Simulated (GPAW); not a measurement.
# Cost against accuracy in the optics of BN (Qingsongite), part 2 of 2

Settings are changed, step by step, from a base run on BN (Qingsongite).

GPAW 26.7.0; DFT, LDA, plane-wave PAW (GPAW data sets), scalar-relativistic, RPA, optical limit.

So far, electronic dielectric constant ε∞, mean over x, y and z (by symmetry where fewer were run): step 4 (dielectric function, RPA) 4.58.

## 8. Coarser mesh, 16×16×16

A change of the response mesh tests the sum over the zone.

This step: DFT, LDA, plane-wave PAW (GPAW data sets), scalar-relativistic, bands at fixed density (GPAW 26.7.0).

The input, nscf.py:

```python
from ase.dft.bandgap import bandgap
from gpaw import GPAW, FermiDirac

calc = GPAW('gs.gpw').fixed_density(kpts={'size': (16, 16, 16), 'gamma': True}, nbands=20, convergence={'bands': 14},
                                    occupations=FermiDirac(0.001), txt='nscf.txt')
print('gap (eV)', bandgap(calc, output=None)[0])
print('direct gap (eV)', bandgap(calc, direct=True, output=None)[0])
print('top band over the Fermi level (eV)', min(calc.get_eigenvalues(kpt=k)[13] for k in range(len(calc.get_ibz_k_points()))) - calc.get_fermi_level())
calc.write('full.gpw', mode='all')
```

Command:

```console
OMP_NUM_THREADS=1 python nscf.py
```

Numbers of over 12 decimals in the logs are rounded to 6 here.

The program printed:

```text
Diagonalizing LCAO Hamiltonian
Converting LCAO to pw mode
convergence criteria:
- Maximum integral of absolute [eigenst]ate change: 4e-08 eV^2 / valence electron
maximum number of iterations: 150

SCF iterations
|iter     |      energy | eigst |  dens |
|iter:   1||             | +2.91 |       |
|iter:   2||             | +1.18 |       |
|iter:   3||             | -1.20 |       |
|iter:   4||             | -2.97 |       |
|iter:   5||             | -5.10 |       |
|iter:   6||             | -6.72 |       |
|iter:   7||             | -7.94c|       |
SCF steps: 7
  __  _  _
 | _ |_)|_||  |
 |__||  | ||/\| - 26.7.0

Versions:
  Python: 3.12.14
  ASE:    3.29.0
  Numpy:  2.5.5
  Scipy:  1.18.1
  Libxc:  7.0.0

Input parameters:
  mode=PW(ecut=500.0),
  convergence={'bands': 14},
  gpts=array([14, 14, 14]),
  kpts=MonkhorstPack(size=(16, 16, 16), gamma=True),
  maxiter=150,
  nbands=20,
  occupations=Occupations(name='fermi-dirac', width=0.001, fixmagmom=False),
  parallel={},
  xc=XC(name='LDA')

--- standard output ---
gap (eV) 4.285039
direct gap (eV) 8.656956
top band over the Fermi level (eV) 25.907561
```

The job ended after 10 s (1 thread of Intel Xeon 6975P-C (Granite Rapids), shared host; peak memory 0.15 GiB).

Against step 3 (now k-mesh 16×16×16), the gap on the k-mesh stays at 4.29 eV.

## 9. Dielectric function on the coarser mesh, 16×16×16

This step: DFT, LDA, plane-wave PAW (GPAW data sets), scalar-relativistic, RPA, optical limit (GPAW 26.7.0).

The input, df.py:

```python
from gpaw.response.df import DielectricFunction

df = DielectricFunction('full.gpw', frequencies={'type': 'nonlinear', 'domega0': 0.03, 'omega2': 8},
                        ecut=50,
                        eta=0.15,
                        nbands=14,
                        txt='df.txt')
for direction in ['x']:
    df.get_dielectric_function(xc='RPA', direction=direction, filename=f'df_{direction}.csv')
```

Command:

```console
OMP_NUM_THREADS=1 python df.py
```

The program printed:

```text
Using integrator: PointIntegrator
NonLinearFrequencyDescriptor(from 0.000 to 64.253 eV, 496 points)
Nonperiodic BCs:  [False False False]
Using integrator: PointIntegrator
NonLinearFrequencyDescriptor(from 0.000 to 64.253 eV, 496 points)
Nonperiodic BCs:  [False False False]

Calculating chi0 body with:
    Ground state adapter containing:
    Number of spins: 1
    Number of kpoints: 4096
    Number of irreducible kpoints: 145
    Number of completely occupied states: 4
    Number of partially occupied states: 4

    Linear response parametrization:
    q_c: [0.0, 0.0, 0.0]
[...]
Calculating chi0 optical extensions with:
    Ground state adapter containing:
    Number of spins: 1
    Number of kpoints: 4096
    Number of irreducible kpoints: 145
    Number of completely occupied states: 4
    Number of partially occupied states: 4

    Linear response parametrization:
    Number of frequency points: 496
    Planewave cutoff: 50.0
    Number of bands: 14
    Number of planewaves: 15
    Broadening (eta): 0.15
Integrating chi0 head and wings.

Symmetries of q_c:
    Direct symmetries (Uq -> q): 24
    Indirect symmetries (TUq -> q): 24
In total 48 allowed symmetries.

145 groups of equivalent kpoints. 96.4599609375% reduction.

Integral kind: spectral function wings
```

It took 2.8 s on 1 thread; peak memory 0.2 GiB.

Read-outs, printed or worked out from the files:

* electronic dielectric constant ε∞, mean over x, y and z (by symmetry where fewer were run): 4.580
* main peak of Im epsilon, first axis: 11.83 eV

The Im ε has structure finer than the step of the table below, so its rows give means over 0.5 eV, whole bins alone (the curve runs from 0 to 19.9 eV). Peaks (eV: height): base run 12.02: 14.2; dielectric function on the coarser mesh, 16×16×16 11.79: 14.6, 14.59: 7.25.

The runs together. Table of Im ε by photon energy; means over each step:

```tsv
photon energy (eV)	base run	dielectric function on the coarser mesh, 16×16×16
0.5	0.00350	0.00350
1.0	0.00708	0.00708
1.5	0.0108	0.0108
2.0	0.0148	0.0148
2.5	0.0192	0.0192
3.0	0.0241	0.0241
3.5	0.0298	0.0298
4.0	0.0363	0.0363
4.5	0.0442	0.0442
5.0	0.0540	0.0540
5.5	0.0664	0.0664
6.0	0.0828	0.0828
6.5	0.105	0.105
7.0	0.139	0.139
7.5	0.194	0.194
8.0	0.306	0.307
8.5	0.767	0.770
9.0	2.39	2.37
9.5	4.95	4.90
10.0	6.87	7.06
10.5	8.07	7.98
11.0	9.67	9.69
11.5	12.4	12.2
12.0	13.8	14.0
12.5	10.9	10.9
13.0	8.13	8.24
13.5	6.44	5.83
14.0	5.70	5.96
14.5	6.23	6.92
15.0	5.24	5.16
15.5	4.65	3.88
16.0	4.18	4.12
16.5	3.27	3.64
17.0	2.71	3.13
17.5	2.62	2.30
18.0	2.10	1.90
18.5	1.62	1.67
19.0	1.60	1.57
19.5	1.32	1.53
```

ε∞ stays at 4.58 and the main peak goes from 12.0 to 11.8 eV, in 46 % of the base run's time with the bands' step included (this step alone took 2.8 s, against 4.7 s).

## 10. The ladder

Times include the step that made the bands; memory is that of the last step alone.

Times are for 1 thread of Intel Xeon 6975P-C (Granite Rapids), shared host. The series side by side:

```tsv
no.	run	electronic dielectric constant ε∞, mean over x, y and z (by symmetry where fewer were run)	main peak of Im epsilon, first axis (eV)	time	memory (GiB)
1	dielectric function, RPA	4.580	11.99	29 s	0.22
2	local-field cutoff, 20 eV	4.760	11.95	29 s	0.21
3	bootstrap kernel with scissors of 1.5 eV	4.989	11.03	30 s	0.22
4	long-range kernel, α = 0.5 with scissors of 0.5 eV	5.002	11.60	29 s	0.22
5	dielectric function on the coarser mesh, 16×16×16	4.580	11.83	13 s	0.2
```

## 11. Results

| Quantity | Value |
| --- | --- |
| electronic dielectric constant ε∞, mean over x, y and z (by symmetry where fewer were run) (RPA) | 4.58 |
| main peak of Im epsilon, first axis | 12.0 eV |

What this shows: ε∞ moves most in “long-range kernel, α = 0.5 with scissors of 0.5 eV” (+9 %), “bootstrap kernel with scissors of 1.5 eV” (+9 %) and “local-field cutoff, 20 eV” (+4 %). It changes by under 1 % in “dielectric function on the coarser mesh, 16×16×16”. On the mesh the gap is 4.29 eV and the least direct gap 8.66 eV, so on this mesh the band edges lie at different points. Across the runs of step 10 the electronic dielectric constant ε∞, mean over x, y and z (by symmetry where fewer were run) runs from 4.58 (dielectric function on the coarser mesh, 16×16×16) to 5.00 (long-range kernel, α = 0.5 with scissors of 0.5 eV). In the base spectrum excitons and phonon-assisted transitions are missing; LDA gaps are as a rule too small, which pulls the onset down and ε∞ up. Long-range and bootstrap kernels model the attraction of electron and hole only roughly. The sum runs over mesh points, so small or evenly spaced maxima can still be ripples of the mesh.

[Machine, clock and banner lines and Python warnings are left out of the logs.]

[Logs are printed without paths, hosts, clocks, repeated set-up lines and the standing remarks that a program may print on its own settings, such as how far it seeks lower states.]

[Hosts, paths, dates, database ids (printed as entryN), source tags and the programs' standing remarks are cut or masked in the printed files.]
